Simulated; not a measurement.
# How well the gap of Ta3N5 (Cmcm) can be computed, part 2 of 2

The study climbs from cheap functionals to G0W0 on Ta3N5 (Cmcm) and then asks what each convergence step is worth.

Density functionals, hybrids, G0W0, plane waves, PAW. Known limits of the many-body steps: not at the basis limit; no spin-orbit coupling.

So far. Step 10 (G0W0, 4×4×2 mesh, 1024 empty bands, screening to 170 eV): Against the run with 4×4×2 mesh, 476 empty bands, screening to 102 eV, the gap moves by +0.13 eV.

In doubt: masses and optical values from hybrid runs of this build are listed as unsure (step 11), which bears on the screening that GW takes from such a start.

### 11. G0W0@HSE06, 4×4×2 mesh, 1024 empty bands, screening to 170 eV

The same correction from a different start measures what one shot leaves open.

This step: G0W0 on HSE06, plane waves, PAW.

Contents of input.yaml:

```yaml
crystal:
  lattice:
    - [1.9431, -5.1059, 0.0]
    - [1.9431, 5.1059, 0.0]
    - [0.0, 0.0, 10.2624]
  atoms:
    - { symbol: Ta, position: [0.8029, 0.1971, 0.25] }
    - { symbol: Ta, position: [0.1971, 0.8029, 0.75] }
    - { symbol: Ta, position: [0.86545, 0.13455, 0.55906] }
    - { symbol: Ta, position: [0.13455, 0.86545, 0.05906] }
    - { symbol: Ta, position: [0.13455, 0.86545, 0.44094] }
    - { symbol: Ta, position: [0.86545, 0.13455, 0.94094] }
    - { symbol: "N", position: [0.23678, 0.76322, 0.25] }
    - { symbol: "N", position: [0.76322, 0.23678, 0.75] }
    - { symbol: "N", position: [0.95299, 0.04701, 0.11949] }
    - { symbol: "N", position: [0.04701, 0.95299, 0.61949] }
    - { symbol: "N", position: [0.04701, 0.95299, 0.88051] }
    - { symbol: "N", position: [0.95299, 0.04701, 0.38051] }
    - { symbol: "N", position: [0.69138, 0.30862, 0.07378] }
    - { symbol: "N", position: [0.30862, 0.69138, 0.57378] }
    - { symbol: "N", position: [0.30862, 0.69138, 0.92622] }
    - { symbol: "N", position: [0.69138, 0.30862, 0.42622] }
kpoints:
  mp_grid: { grid: [4, 4, 2] }
hamiltonian:
  xc: hse06
scf:
  occupations: { method: fixed }
gw:
  n_empty_bands: 1024
  ecut_chi: 170.0
  qp_bands: [v4, c4]
  qp_kpoints: band_edges
  screening: { model: contour_deformation }
```

Command:

```bash
> dft run input.yaml --threads 3 --pin off --max-ram 92160MiB --backend cuda --events-out ev --progress --plain --runs-dir out --devices 1 --max-vram 13GiB
```

Wall time 6.8 min (1 × NVIDIA H100 80GB HBM3 (shared by 6 runs) with 3 threads of AMD EPYC 7R13 (Zen 3), shared host); peak memory 5 GiB; 9.9 min of CPU time.

Numbers from this step:

```yaml
bands_summed: 1088
rpa_eps_infinity_on_this_mesh_eigenvalues: 7.373, 7.504, 8.041
plane_waves_in_the_screening_matrix: 1023
g0w0_gap_on_the_mesh: 2.171 eV
k_of_the_valence_top: 0, 0, 0
k_of_the_conduction_bottom: -0.5, -0.5, 0
starting_gap_on_the_mesh: 2.229 eV
least_direct_g0w0_gap_on_the_computed_points: 2.401 eV
```

Against the run with 4×4×2 mesh, 1024 empty bands, screening to 170 eV on r2SCAN, the gap moves by +0.22 eV, while the start moved by +0.64 eV.

### 12. G0W0@r2SCAN, 4×4×2 mesh, 1024 empty bands, screening to 170 eV, plasmon pole

A plasmon pole stands in for the full frequency dependence of the screening; this run shows what that costs in accuracy.

This step: G0W0 on r2SCAN, plane waves, PAW.

Edit input.yaml of step 11 so:

```diff
@@ -25,3 +25,3 @@
 hamiltonian:
-  xc: hse06
+  xc: r2scan
 scf:
@@ -33,2 +33,2 @@
   qp_kpoints: band_edges
-  screening: { model: contour_deformation }
+  screening: { model: godby_needs }
```

Elapsed: 4.1 min, on 1 × NVIDIA H100 80GB HBM3 (shared by 6 runs) with 3 threads; peak memory 8.5 GiB.

This step gave:

| Property | Result |
| --- | --- |
| bands summed | 1088 |
| plasmon-pole fit frequency | 29.44 eV |
| RPA ε∞ on this mesh (eigenvalues) | 8.950, 9.032, 10.41 |
| plane waves in the screening matrix | 1023 |
| G0W0 gap on the mesh | 1.854 eV |
| k of the valence top | 0, 0, 0 |
| k of the conduction bottom | -0.5, -0.5, 0 |
| starting gap on the mesh | 1.593 eV |
| least direct G0W0 gap on the computed points | 2.085 eV |

Against the run with 4×4×2 mesh, 1024 empty bands, screening to 170 eV, the gap moves by −0.09 eV.

### 13. G0W0@r2SCAN, 4×4×2 mesh, 1519 empty bands, screening to 221 eV, hard PAW files

Other atomic data (hard PAW) test the pseudisation: the cutoff goes from 500 to 870 eV and the valence electrons from 128 to 212, which opens shells that were frozen. Bands and screening cutoff change too, so the step is no clean test of the files.

Edit input.yaml of step 12 so:

```diff
@@ -26,2 +26,3 @@
   xc: r2scan
+  pseudopotentials: { kind: paw, source: dft }
 scf:
@@ -29,6 +30,6 @@
 gw:
-  n_empty_bands: 1024
-  ecut_chi: 170.0
+  n_empty_bands: 1519
+  ecut_chi: 221.0
   qp_bands: [v4, c4]
   qp_kpoints: band_edges
-  screening: { model: godby_needs }
+  screening: { model: contour_deformation }
```

The job ended after 6.6 min (1 × NVIDIA H100 80GB HBM3 (shared by 6 runs) with 3 threads; peak memory 12 GiB; 11 min of CPU time).

This step gave:

```
bands summed                                 : 1625
RPA ε∞ on this mesh (eigenvalues)            : 8.978, 9.063, 10.44
plane waves in the screening matrix          : 1561
G0W0 gap on the mesh                         : 2.002 eV
k of the valence top                         : 0, 0, 0
k of the conduction bottom                   : -0.5, -0.5, 0
starting gap on the mesh                     : 1.596 eV
least direct G0W0 gap on the computed points : 2.222 eV
```

Against the run with 4×4×2 mesh, 1024 empty bands, screening to 170 eV, the gap moves by +0.05 eV.

### 14. The ladder

Times are wall times on 1 × NVIDIA H100 80GB HBM3 (shared by 6 runs) with 3 threads of AMD EPYC 7R13 (Zen 3), shared host, good to a factor of about two. G0W0 rows are gaps on the mesh, lowered by the amount that the mesh misses the start's edges, a rough step that assumes the same correction there.

```tsv
level	gap (eV)	least direct gap (eV)	time
r2SCAN	1.55	1.80	13 s
LDA	1.09	1.36	4.2 s
r2SCAN+SOC	1.56	1.80	24 s
HSE06	2.21	2.45	92 s
PBE0	2.91	3.14	56 s
G0W0@r2SCAN (168 empty bands)	1.68	-	39 s
G0W0@r2SCAN (476 empty bands)	1.77	-	79 s
G0W0@r2SCAN (1024 empty bands)	1.90	-	4.3 min
G0W0@HSE06 (1024 empty bands)	2.15	-	6.8 min
G0W0@r2SCAN (1024 empty bands, plasmon pole)	1.81	-	4.1 min
G0W0@r2SCAN (1519 empty bands, hard PAW)	1.95	-	6.6 min
```

### 15. Adding up the best estimate

```tsv
term	eV	running total (eV)
G0W0 on the mesh, top rung	1.949	1.949
to the limit, by a line in one over the bands through the two top rungs	+0.133	2.082
band edges off the mesh	−0.048	2.034
spin-orbit change, from r2SCAN	+0.013	2.046
```

Changes that are not added in, each against a run with equal bands and cutoff:

```tsv
change	eV
start HSE06	+0.22
plasmon pole in place of full frequency	−0.09
```

### 16. What came out

```yaml
r2scan_gap: 1.55 eV, indirect
hse06: 2.21 eV
pbe0: 2.91 eV
g0w0_top_rung_on_the_mesh: 1.95 eV
best_estimate_g0w0_r2scan_with_spin_orbit_change: 2.05 eV
gw_settings_of_the_top_rung: 4×4×2 mesh, 1024 empty bands, screening to 170 eV
known_limits: one-shot GW, static lattice; one k mesh, untested
```

The best estimate for G0W0@r2SCAN is 2.05 eV, indirect by r2SCAN+SOC, against 1.56 eV at the start (both with spin-orbit coupling). The pair of rungs below gives a limit −0.20 eV away. The term for edges off the mesh assumes that the correction there equals that on the mesh, which is rough. On hard PAW files with 1625 bands the gap on the mesh is 2.00 eV, against a limit of 2.08 eV on default PAW files; that run is itself short of its own limit, so the pair doesn't isolate the files. Of the changes left open the largest, +0.22 eV, comes from starting at HSE06. Among the functionals HSE06 comes nearest: +0.18 eV from the estimate without its spin-orbit term (2.03 eV). The RPA ε∞ on the GW mesh averages 9.5 against 9.5 from perturbation theory, which takes a denser mesh of its own and holds the xc response as well. All runs took 30 min, 78 % of it in G0W0.

[Paths, hosts, dates, memory and timing lines, banners, echoed tables and standing remarks are left out of the program output.]

[Logs are printed without paths, hosts, clocks, repeated set-up lines and the standing remarks that a program may print on its own settings, such as how far it seeks lower states.]

[Runs of the session that timed out or met a known fault of the program may be left out.]

[Cells called generated may have been cut or substituted from an entry of the Crystallography Open Database or the Materials Project.]

[Hosts, paths, dates, database ids (printed as entryN), source tags and the programs' standing remarks are cut or masked in the printed files.]
